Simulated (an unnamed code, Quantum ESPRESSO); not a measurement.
# BN: band edges in two programs

Wanted: the same band-edge quantities of BN from two programs at one cell.

Method: DFT LDA, scalar-relativistic, plane waves, GBRV ultrasoft pseudopotentials, in the first sound run; inputs show where later runs differ, in Quantum ESPRESSO 7.5 and the unnamed code.

### Step 1. Starting point

Symmetry: Fmm2, No. 42, orthorhombic system. Conventional cell: a = 2.493 Å, b = 6.516 Å, c = 4.311 Å, α = 90.00°, β = 90.00°, γ = 90.00°. B has 3 N at 1.44 Å nearest. Nearest to N lie 3 B at 1.44 Å. Farther neighbours and most contacts between anions are not listed.

As a file:

```cif
data_structure
_symmetry_space_group_name_H-M 'P 1'
_symmetry_Int_Tables_number 1
_cell_length_a 3.9065
_cell_length_b 2.4902
_cell_length_c 3.4883
_cell_angle_alpha 79.694
_cell_angle_beta 38.840
_cell_angle_gamma 61.466
_cell_volume 17.51
loop_
_atom_site_label
_atom_site_type_symbol
_atom_site_fract_x
_atom_site_fract_y
_atom_site_fract_z
_atom_site_occupancy
B1 B 0.00013 0.00013 0.99987 1
N2 N 0.66657 0.66657 0.33343 1
```

### Step 2. Ground state, Quantum ESPRESSO

The self-consistent density of the unstrained cell, on which its band runs build.

Input file scf.in:

```
&control
   calculation = 'scf'
   prefix = 'x'
   outdir = './tmp'
   pseudo_dir = './pseudo'
   tprnfor = .true.
   tstress = .true.
/
&system
   ibrav = 0
   nat = 2
   ntyp = 2
   ecutwfc = 45.0
   ecutrho = 270.0
   occupations = 'fixed'
   nbnd = 6
/
&electrons
   conv_thr = 1.0d-12
   mixing_beta = 0.7
   electron_maxstep = 100
/
ATOMIC_SPECIES
 B      10.8100  B.upf
 N      14.0070  N.upf
CELL_PARAMETERS angstrom
     0.000000000    3.257937797    2.155669083
     1.246631954    0.000000000    2.155669083
     1.246631954    3.257937797    0.000000000
ATOMIC_POSITIONS crystal
 B      0.000133308   0.000133308   0.999866692
 N      0.666566692   0.666566692   0.333433308
K_POINTS automatic
 10 10 10 0 0 0
```

Run with:

```sh
OMP_NUM_THREADS=1 mpirun -n 4 pw.x -nk 4 -in scf.in > scf.out
```

The program printed:

```text
Program PWSCF v.7.5

     This program is part of the open-source Quantum ESPRESSO suite
     for quantum simulation of materials; please cite
         "P. Giannozzi et al., J. Phys.:Condens. Matter 21 395502 (2009);
         "P. Giannozzi et al., J. Phys.:Condens. Matter 29 465901 (2017);
         "P. Giannozzi et al., J. Chem. Phys. 152 154105 (2020);
     in publications or presentations arising from this work. More details at

     Message from routine setup:
     using ibrav=0 with symmetry is DISCOURAGED, use correct ibrav instead

     G-vector sticks info
     --------------------
     sticks:   dense  smooth     PW     G-vecs:    dense   smooth      PW
     Sum         659     435    167                 8877     4793    1109

     Using Slab Decomposition

     bravais-lattice index     =            0
     lattice parameter (alat)  =       7.3823  a.u.
     unit-cell volume          =     118.1652 (a.u.)^3
     number of atoms/cell      =            2
     number of atomic types    =            2
     number of electrons       =         8.00
     number of Kohn-Sham states=            6
     kinetic-energy cutoff     =      45.0000  Ry
     charge density cutoff     =     270.0000  Ry
     scf convergence threshold =      1.0E-12
     mixing beta               =       0.7000
     number of iterations used =            8  plain     mixing
     Exchange-correlation= SLA  PZ   NOGX NOGC
                           (   1   1   0   0   0   0   0)

     celldm(1)=   7.382294  celldm(2)=   0.000000  celldm(3)=   0.000000
     celldm(4)=   0.000000  celldm(5)=   0.000000  celldm(6)=   0.000000

     crystal axes: (cart. coord. in units of alat)
               a(1) = (   0.000000   0.833970   0.551810 )
               a(2) = (   0.319114   0.000000   0.551810 )
               a(3) = (   0.319114   0.833970   0.000000 )

     reciprocal axes: (cart. coord. in units 2 pi/alat)
               b(1) = ( -1.566838  0.599542  0.906109 )
               b(2) = (  1.566838 -0.599542  0.906109 )
               b(3) = (  1.566838  0.599542 -0.906109 )

     PseudoPot. # 1 for B  read from file:
     ./pseudo/B.upf
     Pseudo is Ultrasoft + core correction, Zval =  3.0
     Using radial grid of  781 points,  4 beta functions with:
                l(1) =   0
                l(2) =   0
                l(3) =   1
                l(4) =   1
     Q(r) pseudized with  8 coefficients,  rinner =    1.100   1.100   1.100

     PseudoPot. # 2 for N  read from file:
     ./pseudo/N.upf
     Pseudo is Ultrasoft + core correction, Zval =  5.0
     Using radial grid of  729 points,  4 beta functions with:
                l(1) =   0
                l(2) =   0
                l(3) =   1
                l(4) =   1
     Q(r) pseudized with  8 coefficients,  rinner =    0.900   0.900   0.900

     atomic species   valence    mass     pseudopotential
     B                 3.00    10.81000     B ( 1.00)
     N                 5.00    14.00700     N ( 1.00)

      4 Sym. Ops. (no inversion) found

   Cartesian axes

     site n.     atom                  positions (alat units)
         1        B      tau(   1) = (   0.3191140   0.8339698   0.0001471  )
         2        N      tau(   2) = (   0.3191140   0.8339698   0.7356364  )

     number of k points=   171

     Number of k-points >= 100: set verbosity='high' to print them.

     Dense  grid:     8877 G-vectors     FFT dimensions: (  40,  25,  36)

     Smooth grid:     4793 G-vectors     FFT dimensions: (  32,  24,  30)

     Initial potential from superposition of free atoms

     starting charge       7.9998, renormalised to       8.0000
     Starting wfcs are    8 randomized atomic wfcs

     per-process dynamical memory:    13.7 Mb

     Self-consistent Calculation

     iteration #  1     ecut=    45.00 Ry     beta= 0.70
     Davidson diagonalization with overlap
     ethr =  1.00E-02,  avg # of iterations =  2.7

     total energy              =     -26.59677559 Ry
     estimated scf accuracy    <       0.39994563 Ry

     iteration #  2     ecut=    45.00 Ry     beta= 0.70
     Davidson diagonalization with overlap
     ethr =  5.00E-03,  avg # of iterations =  2.0

     total energy              =     -26.69885258 Ry
     estimated scf accuracy    <       0.18761666 Ry

     iteration #  3     ecut=    45.00 Ry     beta= 0.70
     Davidson diagonalization with overlap
     ethr =  2.35E-03,  avg # of iterations =  1.8

     total energy              =     -26.73294287 Ry
     estimated scf accuracy    <       0.00136964 Ry

     iteration #  4     ecut=    45.00 Ry     beta= 0.70
     Davidson diagonalization with overlap
     ethr =  1.71E-05,  avg # of iterations =  5.3

     total energy              =     -26.73375020 Ry
     estimated scf accuracy    <       0.00051343 Ry

     iteration #  5     ecut=    45.00 Ry     beta= 0.70
     Davidson diagonalization with overlap
     ethr =  6.42E-06,  avg # of iterations =  2.3

     total energy              =     -26.73386385 Ry
     estimated scf accuracy    <       0.00002376 Ry

     iteration #  6     ecut=    45.00 Ry     beta= 0.70
     Davidson diagonalization with overlap
     ethr =  2.97E-07,  avg # of iterations =  1.9

     total energy              =     -26.73386564 Ry
     estimated scf accuracy    <       0.00000138 Ry

     iteration #  7     ecut=    45.00 Ry     beta= 0.70
     Davidson diagonalization with overlap
     ethr =  1.73E-08,  avg # of iterations =  2.1

     total energy              =     -26.73386606 Ry
     estimated scf accuracy    <          4.1E-09 Ry

     iteration #  8     ecut=    45.00 Ry     beta= 0.70
     Davidson diagonalization with overlap
     ethr =  5.10E-11,  avg # of iterations =  4.1

     total energy              =     -26.73386607 Ry
     estimated scf accuracy    <          1.5E-09 Ry

     iteration #  9     ecut=    45.00 Ry     beta= 0.70
     Davidson diagonalization with overlap
     ethr =  1.93E-11,  avg # of iterations =  1.7

     total energy              =     -26.73386607 Ry
     estimated scf accuracy    <          1.1E-10 Ry

     iteration # 10     ecut=    45.00 Ry     beta= 0.70
     Davidson diagonalization with overlap
     ethr =  1.32E-12,  avg # of iterations =  2.2

     total energy              =     -26.73386607 Ry
     estimated scf accuracy    <          9.1E-12 Ry

     iteration # 11     ecut=    45.00 Ry     beta= 0.70
     Davidson diagonalization with overlap
     ethr =  1.13E-13,  avg # of iterations =  1.3

     total energy              =     -26.73386607 Ry
     estimated scf accuracy    <          3.2E-12 Ry

     iteration # 12     ecut=    45.00 Ry     beta= 0.70
     Davidson diagonalization with overlap
     ethr =  1.00E-13,  avg # of iterations =  2.0

     total energy              =     -26.73386607 Ry
     estimated scf accuracy    <          1.1E-12 Ry

     iteration # 13     ecut=    45.00 Ry     beta= 0.70
     Davidson diagonalization with overlap
     ethr =  1.00E-13,  avg # of iterations =  1.0

     End of self-consistent calculation

     Number of k-points >= 100: set verbosity='high' to print the bands.

     highest occupied, lowest unoccupied level (ev):     4.9312    8.2569

!    total energy              =     -26.73386607 Ry
     estimated scf accuracy    <          3.3E-14 Ry

     The total energy is the sum of the following terms:
     one-electron contribution =      -7.46366732 Ry
     hartree contribution      =       7.91307926 Ry
     xc contribution           =      -8.42214902 Ry
     ewald contribution        =     -18.76112899 Ry

     convergence has been achieved in  13 iterations

     Forces acting on atoms (cartesian axes, Ry/au):

     atom    1 type  1   force =     0.00000000    0.00000000    0.00000111
     atom    2 type  2   force =    -0.00000000   -0.00000000   -0.00000111

     Total force =     0.000002     Total SCF correction =     0.000000

     Computing stress (Cartesian axis) and pressure

          total   stress  (Ry/bohr**3)                   (kbar)     P=        0.78
   0.00000436   0.00000000   0.00000000            0.64        0.00        0.00
  -0.00000000   0.00000700   0.00000000           -0.00        1.03        0.00
   0.00000000  -0.00000000   0.00000452            0.00       -0.00        0.66

     Writing all to output data dir ./tmp/x.save/ :
     XML data file, charge density, pseudopotentials, collected wavefunctions

   JOB DONE.
```

Run time: 6.6 s. Hardware: 4 MPI ranks of AMD EPYC 7R13 (Zen 3), shared host; peak memory 0.08 GiB; 25 s of CPU time.

Numbers from this step:

| Property | Result |
| --- | --- |
| free energy | -363.7328 eV |
| energy per atom | -181.8664 eV |
| volume per atom | 8.755 Å³ |
| pressure | 0.07767 GPa |
| gap on the ground-state mesh | 3.326 eV |

At this level the gap is 3.33 eV on the k-mesh of the self-consistent run, which can miss the band edges.

### Step 3. Bands over the whole zone, Quantum ESPRESSO

Transport needs the bands over the whole zone. They are solved at fixed density on 12×12×12 points, with empty bands.

Input file nscf.in:

```
&control
  verbosity = 'high'
   calculation = 'nscf'
   prefix = 'x'
   outdir = './tmp'
   pseudo_dir = './pseudo'
/
&system
  nbnd = 12
   ibrav = 0
   nat = 2
   ntyp = 2
   ecutwfc = 45.0
   ecutrho = 270.0
   occupations = 'fixed'
/
&electrons
  diago_full_acc = .true.
  diago_thr_init = 1.0d-9
   conv_thr = 1.0d-12
   mixing_beta = 0.7
   electron_maxstep = 100
/
ATOMIC_SPECIES
 B      10.8100  B.upf
 N      14.0070  N.upf
CELL_PARAMETERS angstrom
     0.000000000    3.257937797    2.155669083
     1.246631954    0.000000000    2.155669083
     1.246631954    3.257937797    0.000000000
ATOMIC_POSITIONS crystal
 B      0.000133308   0.000133308   0.999866692
 N      0.666566692   0.666566692   0.333433308
K_POINTS automatic
 12 12 12 0 0 0
```

Run with:

```sh
OMP_NUM_THREADS=1 mpirun -n 4 pw.x -nk 4 -in nscf.in > nscf.out
```

The program printed:

```text
[banner, memory and clock lines left out]
Program PWSCF v.7.5

     Atomic positions and unit cell read from directory:
     ./tmp/x.save/

     Message from routine setup:
     using ibrav=0 with symmetry is DISCOURAGED, use correct ibrav instead

     G-vector sticks info

     bravais-lattice index     =            0
     lattice parameter (alat)  =       7.3823  a.u.
     unit-cell volume          =     118.1652 (a.u.)^3
     number of atoms/cell      =            2
     number of atomic types    =            2
     number of electrons       =         8.00
     number of Kohn-Sham states=           12
     kinetic-energy cutoff     =      45.0000  Ry
     charge density cutoff     =     270.0000  Ry
     Exchange-correlation= SLA  PZ   NOGX NOGC
                           (   1   1   0   0   0   0   0)

     celldm(1)=   7.382294  celldm(2)=   0.000000  celldm(3)=   0.000000
     celldm(4)=   0.000000  celldm(5)=   0.000000  celldm(6)=   0.000000

     crystal axes: (cart. coord. in units of alat)
               a(1) = (   0.000000   0.833970   0.551810 )
               a(2) = (   0.319114   0.000000   0.551810 )
               a(3) = (   0.319114   0.833970   0.000000 )

     reciprocal axes: (cart. coord. in units 2 pi/alat)
               b(1) = ( -1.566838  0.599542  0.906109 )
               b(2) = (  1.566838 -0.599542  0.906109 )
               b(3) = (  1.566838  0.599542 -0.906109 )

     PseudoPot. # 1 for B  read from file:
     ./pseudo/B.upf
     Pseudo is Ultrasoft + core correction, Zval =  3.0
     Using radial grid of  781 points,  4 beta functions with:
                l(1) =   0
                l(2) =   0
                l(3) =   1
                l(4) =   1
     Q(r) pseudized with  8 coefficients,  rinner =    1.100   1.100   1.100

     PseudoPot. # 2 for N  read from file:
     ./pseudo/N.upf
     Pseudo is Ultrasoft + core correction, Zval =  5.0
     Using radial grid of  729 points,  4 beta functions with:
                l(1) =   0
                l(2) =   0
                l(3) =   1
                l(4) =   1
     Q(r) pseudized with  8 coefficients,  rinner =    0.900   0.900   0.900

     atomic species   valence    mass     pseudopotential
     B                 3.00    10.81000     B ( 1.00)
     N                 5.00    14.00700     N ( 1.00)

      4 Sym. Ops. (no inversion) found

   Cartesian axes

     site n.     atom                  positions (alat units)
         1        B      tau(   1) = (   0.3191140   0.8339698   0.0001471  )
         2        N      tau(   2) = (   0.3191140   0.8339698   0.7356364  )

   Crystallographic axes

     site n.     atom                  positions (cryst. coord.)
         1        B      tau(   1) = (  0.0001333  0.0001333  0.9998667  )
         2        N      tau(   2) = (  0.6665667  0.6665667  0.3334333  )

     number of k points=   280
                       cart. coord. in units 2pi/alat
        k(    1) = (   0.0000000   0.0000000   0.0000000), wk =   0.0011574
        k(    2) = (   0.1305699   0.0499618  -0.0755091), wk =   0.0092593
        k(    3) = (   0.2611397   0.0999237  -0.1510181), wk =   0.0092593
        k(    4) = (   0.3917096   0.1498855  -0.2265272), wk =   0.0092593
        k(    5) = (   0.5222795   0.1998474  -0.3020363), wk =   0.0092593
        k(    6) = (   0.6528493   0.2498092  -0.3775454), wk =   0.0092593
        [...]

                       cryst. coord.
        k(    1) = (   0.0000000   0.0000000   0.0000000), wk =   0.0011574
        k(    2) = (  -0.0000000  -0.0000000   0.0833333), wk =   0.0092593
        k(    3) = (  -0.0000000  -0.0000000   0.1666667), wk =   0.0092593
        k(    4) = (   0.0000000   0.0000000   0.2500000), wk =   0.0092593
        k(    5) = (  -0.0000000  -0.0000000   0.3333333), wk =   0.0092593
        k(    6) = (   0.0000000   0.0000000   0.4166667), wk =   0.0092593
        [...]

     Dense  grid:     8877 G-vectors     FFT dimensions: (  40,  25,  36)

     Smooth grid:     4793 G-vectors     FFT dimensions: (  32,  24,  30)

     Dynamical RAM for                 wfc:       0.11 MB

     Dynamical RAM for     wfc (w. buffer):       0.11 MB

     Dynamical RAM for           str. fact:       0.27 MB

     Dynamical RAM for           local pot:       0.00 MB

     Dynamical RAM for          nlocal pot:       0.15 MB

     Dynamical RAM for                qrad:       0.75 MB

     Dynamical RAM for          rho,v,vnew:       1.23 MB

     Dynamical RAM for           G-vectors:       0.54 MB

     Dynamical RAM for          h,s,v(r/c):       0.03 MB

     Dynamical RAM for          <psi|beta>:       0.00 MB

     Dynamical RAM for                 psi:       0.22 MB

     Dynamical RAM for                hpsi:       0.22 MB

     Dynamical RAM for                spsi:       0.22 MB

     Dynamical RAM for      wfcinit/wfcrot:       0.22 MB

     Dynamical RAM for           addusdens:       1.59 MB

     The potential is recalculated from file :
     ./tmp/x.save/charge-density

     Starting wfcs are    8 randomized atomic wfcs +    4 random wfcs

     Band Structure Calculation
     Davidson diagonalization with overlap

     Computing kpt #:     1  of    70 on this pool

     Computing kpt #:     2  of    70 on this pool

     Computing kpt #:     3  of    70 on this pool

     Computing kpt #:     4  of    70 on this pool

     Computing kpt #:     5  of    70 on this pool

     Computing kpt #:     6  of    70 on this pool

     Computing kpt #:     7  of    70 on this pool

     Computing kpt #:     8  of    70 on this pool

     Computing kpt #:     9  of    70 on this pool

     Computing kpt #:    10  of    70 on this pool

     Computing kpt #:    11  of    70 on this pool

     Computing kpt #:    12  of    70 on this pool

     Computing kpt #:    13  of    70 on this pool

     Computing kpt #:    14  of    70 on this pool

     Computing kpt #:    15  of    70 on this pool

     Computing kpt #:    16  of    70 on this pool

[...]
Computing kpt #:    63  of    70 on this pool

     Computing kpt #:    64  of    70 on this pool

     Computing kpt #:    65  of    70 on this pool

     Computing kpt #:    66  of    70 on this pool

     Computing kpt #:    67  of    70 on this pool

     Computing kpt #:    68  of    70 on this pool

     Computing kpt #:    69  of    70 on this pool

     Computing kpt #:    70  of    70 on this pool

     ethr =  1.00E-09,  avg # of iterations = 24.5

     End of band structure calculation

          k = 0.0000 0.0000 0.0000 (   573 PWs)   bands (ev):

   -12.9545   0.6506   3.4509   3.4546   9.8039  16.3584  16.4795  17.9668
    19.9137  30.4683  32.8320  33.0360

          k = 0.1306 0.0500-0.0755 (   587 PWs)   bands (ev):

   -12.8110   0.7653   2.8983   3.1882  10.1358  16.3681  16.9929  17.4531
    20.3612  30.2627  30.8641  32.7080

          k = 0.2611 0.0999-0.1510 (   591 PWs)   bands (ev):

   -12.3889   1.0958   1.5203   2.5476  11.0034  16.0739  16.2442  18.6169
    21.4416  27.3305  31.2171  32.0353

          k = 0.3917 0.1499-0.2265 (   599 PWs)   bands (ev):

   -11.7173  -0.2922   1.7187   1.8078  12.0553  14.3843  16.1629  20.9057
    22.6843  25.1631  29.9524  32.7858

     [... levels at further points cut ...]
          k = 0.0000 0.0000-0.9061 (   596 PWs)   bands (ev):

    -9.6996  -4.3111   0.6163   4.5626  10.9268  14.3537  16.9746  18.8457
    24.5156  26.2613  26.8499  29.3806

     highest occupied, lowest unoccupied level (ev):     4.9152    8.2569

     XML data file, pseudopotentials, collected wavefunctions
```

Wall time 7.4 s (4 MPI ranks); peak memory 0.08 GiB; 28 s of CPU time.

This step gave:

| Property | Result |
| --- | --- |
| gap on the band mesh | 3.342 eV |

(Part 1 of 3 ends here.)

[Launcher and loader lines and one remark on files are left out of these logs.]

[Logs are printed without paths, hosts, clocks, repeated set-up lines and the standing remarks that a program may print on its own settings, such as how far it seeks lower states.]

[Hosts, paths, dates, database ids (printed as entryN), source tags and the programs' standing remarks are cut or masked in the printed files.]
